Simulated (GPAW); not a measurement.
# Quasiparticle gap of AlP (P6_3mc) in GPAW, part 2 of 2

Wanted: ground state, empty states, screening and self-energy for AlP (P6_3mc).

GPAW 26.7.0; LDA and many-body steps on it, plane waves. Known limits of the many-body steps: not at the basis limit; coarse k mesh.

So far. Step 3 (Bands along the symmetry lines): The gap is 1.801 eV, as in the run before at this level. Step 4 (Empty states on the mesh, 3×3×2 mesh, 386 bands): On this mesh the gap is 2.091 eV. The earlier step found 1.801 eV, so this mesh misses an edge.

### 5. Screening and self-energy, 3×3×2 mesh, 175 bands, screening to 96 eV

Now the one-shot GW correction: screening in the RPA, then the self-energy of the levels asked for.

This step: G0W0 on LDA, plane waves, PAW.

Input file run.py:

```python
import json
import numpy as np
from gpaw.mpi import world
from gpaw.response.g0w0 import G0W0

gw = G0W0('full.gpw',
    filename='gw',
    kpts=[0, 4],
    bands=(6, 10),
    ecut=96,
    nbands=175,
    integrate_gamma='WS',
    ppa=True)
gw.calculate()
res = {mode: {k: v for k, v in r.items() if k != 'sigma_eskwn'}
       for mode, r in gw.all_results.items()}

if world.rank == 0:
    with open('result.json', 'w') as f:
        json.dump(res, f, default=lambda x: x.tolist())
```

Run with:

```
mpirun -n 4 gpaw python run.py
```

Numbers of over 12 decimals in the logs are rounded to 6 here.

The log of the run:

```text
Using integrator: PointIntegrator
FrequencyGridDescriptor(from 0.000+0.000j to 0.000+27.211j eV, 2 points)
Nonperiodic BCs:  [False False False]
Using integrator: PointIntegrator
FrequencyGridDescriptor(from 0.000+0.000j to 0.000+27.211j eV, 2 points)
Nonperiodic BCs:  [False False False]
  ___  _ _ _
 |   || | | |
 | | || | | |
 |__ ||_____|
 |___|

BZ k-points: Symmetries present (total): 6

  [... matrices ...]
18 k-points: 3 x 3 x 2 Monkhorst-Pack grid + [0.000000,0.000000,1/4]
6 k-points in the irreducible part of the Brillouin zone
       k-points in crystal coordinates                weights
   0:     0.00000000    0.00000000    0.00000000          1/18
   1:     0.00000000    0.00000000    0.50000000          1/18
   2:     0.33333333    0.00000000    0.00000000          6/18
   3:     0.33333333    0.00000000    0.50000000          6/18
   4:     0.33333333    0.33333333    0.00000000          2/18
   5:     0.33333333    0.33333333    0.50000000          2/18

Distributing spins, k-points and bands (1 x 2 x 4) over 4 processes
Number of blocks: 1

Quasi particle states:
k-points (IBZ indices): [0, 4]
Band range: (6, 10)
  [... matrices ...]
Computational parameters:
Plane wave cut-off: 96 eV
Number of bands: 175
Coulomb cutoff: None
Broadening: 0.1 eV

fxc modes: GW
Kernel: RPA
Using Godby-Needs plasmon-pole approximation:
  Fitting energy: i*E0, E0 = 1.000 Hartree
Summing all q:

Calculating screened Coulomb potential
No Coulomb truncation
FrequencyGridDescriptor(from 0.000+0.000j to 0.000+27.211j eV, 2 points)
Removing empty qpoint cache files...

Calculating chi0 body with:
    Ground state adapter containing:
    Number of spins: 1
    Number of kpoints: 18
    Number of irreducible kpoints: 6
    Number of completely occupied states: 8
    Number of partially occupied states: 8
    Occupied states memory: 1.5625 M / cpu

    Linear response parametrization:
    q_c: [0.0, 0.0, 0.0]
    Number of frequency points: 2
    Planewave cutoff: 96.0
    Number of bands: 175
    Number of planewaves: 161
    Broadening (eta): 1e-06
    comm.size: 4
    kncomm.size: 4
    blockcomm.size: 1

    Memory estimate of potentially large arrays:
        chi0_wGG: 0.791046 M / cpu
Integrating chi0 body.

Symmetries of q_c:
    Direct symmetries (Uq -> q): 6
    Indirect symmetries (TUq -> q): 6
In total 12 allowed symmetries.

  [... matrices ...]
6 groups of equivalent kpoints. 66.666667% reduction.

Integral kind: response function
Integrating chi0 head and wings.

Symmetries of q_c:
    Direct symmetries (Uq -> q): 6
    Indirect symmetries (TUq -> q): 6
In total 12 allowed symmetries.

  [... matrices ...]
6 groups of equivalent kpoints. 66.666667% reduction.

Integral kind: response function wings

Calculating chi0 body with:
    Ground state adapter containing:
    Number of spins: 1
    Number of kpoints: 18
    Number of irreducible kpoints: 6
    Number of completely occupied states: 8
    Number of partially occupied states: 8
    Occupied states memory: 1.5625 M / cpu

[... the further q-points ...]

Results:
f:      Occupation numbers
eps:     KS-eigenvalues [eV]
vxc:     KS vxc [eV]
exx:     Exact exchange [eV]
sigma:   Self-energies [eV]
dsigma:  Self-energy derivatives
Z:       Renormalization factors
qp:      QP-energies [eV]

k-point 0 (0): (0.000, 0.000, 0.000)                GW
band       f     eps     vxc     exx   sigma  dsigma       Z      qp
                                                                   GW
   6   1.000   4.117 -14.106 -16.153   1.497  -0.295   0.772   3.692
   7   1.000   4.117 -14.106 -16.153   1.497  -0.295   0.772   3.692
   8   0.000   6.378 -12.014  -7.229  -4.040  -0.268   0.789   6.966
   9   0.000   7.187 -13.597  -8.647  -4.182  -0.273   0.786   7.791

k-point 1 (4): (0.333, 0.333, 0.000)                GW
band       f     eps     vxc     exx   sigma  dsigma       Z      qp
                                                                   GW
   6   1.000   1.489 -12.363 -15.079   2.032  -0.311   0.763   0.967
   7   1.000   1.655 -12.416 -15.116   1.977  -0.309   0.764   1.103
   8   0.000   6.208  -9.030  -4.854  -3.794  -0.251   0.800   6.513
   9   0.000  10.132 -13.304  -7.613  -4.779  -0.303   0.768  10.833
```

It took 13 s on 4 MPI ranks of Arm Neoverse V2, shared host; peak memory 1.1 GiB; 52 s of CPU time.

This step gave:

```yaml
g0w0_gap_on_the_points_computed: 2.821 eV
least_direct_g0w0_gap_on_the_computed_points: 3.274 eV
z_at_the_valence_top: 0.7722
z_at_the_conduction_bottom: 0.7997
starting_gap_on_the_mesh: 2.091 eV
k_of_the_valence_top: 0, 0, 0
k_of_the_conduction_bottom: 0.3333, 0.3333, 0
```

The gap on the mesh goes from 2.09 eV to 2.82 eV, a correction of +0.73 eV. The start differs from the 1.80 eV found before because the two sample other k points.

Limits: finite bands, cutoff and mesh; coarse k mesh. v1 is the top filled band, c1 the lowest empty one. Levels before and after the correction, in eV, zero at the valence-band top of each column:

```csv
,conduction bottom,valence top
Kohn-Sham,2.09,0.00
G0W0,2.82,0.00
```

```csv
,level,energy (eV)
Kohn-Sham,Γ v2-v1,0.000
Kohn-Sham,Γ c1,2.261
Kohn-Sham,Γ c2,3.070
Kohn-Sham,(0.333 0.333 0) v2,-2.628
Kohn-Sham,(0.333 0.333 0) v1,-2.462
Kohn-Sham,(0.333 0.333 0) c1,2.091
Kohn-Sham,(0.333 0.333 0) c2,6.016
G0W0,Γ v2-v1,0.000
G0W0,Γ c1,3.274
G0W0,Γ c2,4.099
G0W0,(0.333 0.333 0) v2,-2.725
G0W0,(0.333 0.333 0) v1,-2.589
G0W0,(0.333 0.333 0) c1,2.821
G0W0,(0.333 0.333 0) c2,7.141
```

### 6. Where the time went

Times are wall times on 4 MPI ranks of Arm Neoverse V2, shared host, good to a factor of about two.

```csv
step,time,share,memory (GiB)
ground state,4.4 s,11 %,0.64
bands along the symmetry lines,7.7 s,20 %,0.71
empty states on the mesh,13 s,34 %,1.5
screening and self-energy,13 s,35 %,1.1
```

### 7. Outcome

* LDA gap: 1.80 eV, indirect
* G0W0 gap on the mesh: 2.82 eV
* G0W0 gap over the zone (rigid shift): 2.53 eV
* GW settings: 3×3×2 mesh, 175 bands, screening to 96 eV, Godby-Needs plasmon pole
* known limits: not at the basis limit; coarse k mesh

In words: G0W0 moves the gap on the mesh from 2.09 eV to 2.82 eV (+0.73 eV), with Z of 0.77 and 0.80 at the edges. The mesh misses the band edges by 0.29 eV in all; a rigid shift gives 2.53 eV for the zone. Only 2 of the mesh's irreducible points were corrected, so a valley elsewhere could overtake. Bands and cutoff are finite, so the gap is not at the basis limit. The miss can reach some tenths of an eV and take either sign; the mesh is an error of its own. These stock PAW sets were not made for GW. In the G0W0 run levels were corrected at 2 k points alone, so a gap called «on the mesh» is the least over those, and an edge elsewhere would be missed. A denser mesh or path gives a starting gap of 1.80 eV: the GW mesh misses a band edge, so its gaps are not the fundamental one. The 3×3×2 mesh is coarse for this cell, which bears on the long-range parts of exchange and screening.

[Paths, hosts, dates, memory and timing lines, banners, echoed tables and standing remarks are left out of the program output.]

[Logs are printed without paths, hosts, clocks, repeated set-up lines and the standing remarks that a program may print on its own settings, such as how far it seeks lower states.]

[Runs of the session that timed out or met a known fault of the program may be left out.]

[Hosts, paths, dates, database ids (printed as entryN), source tags and the programs' standing remarks are cut or masked in the printed files.]
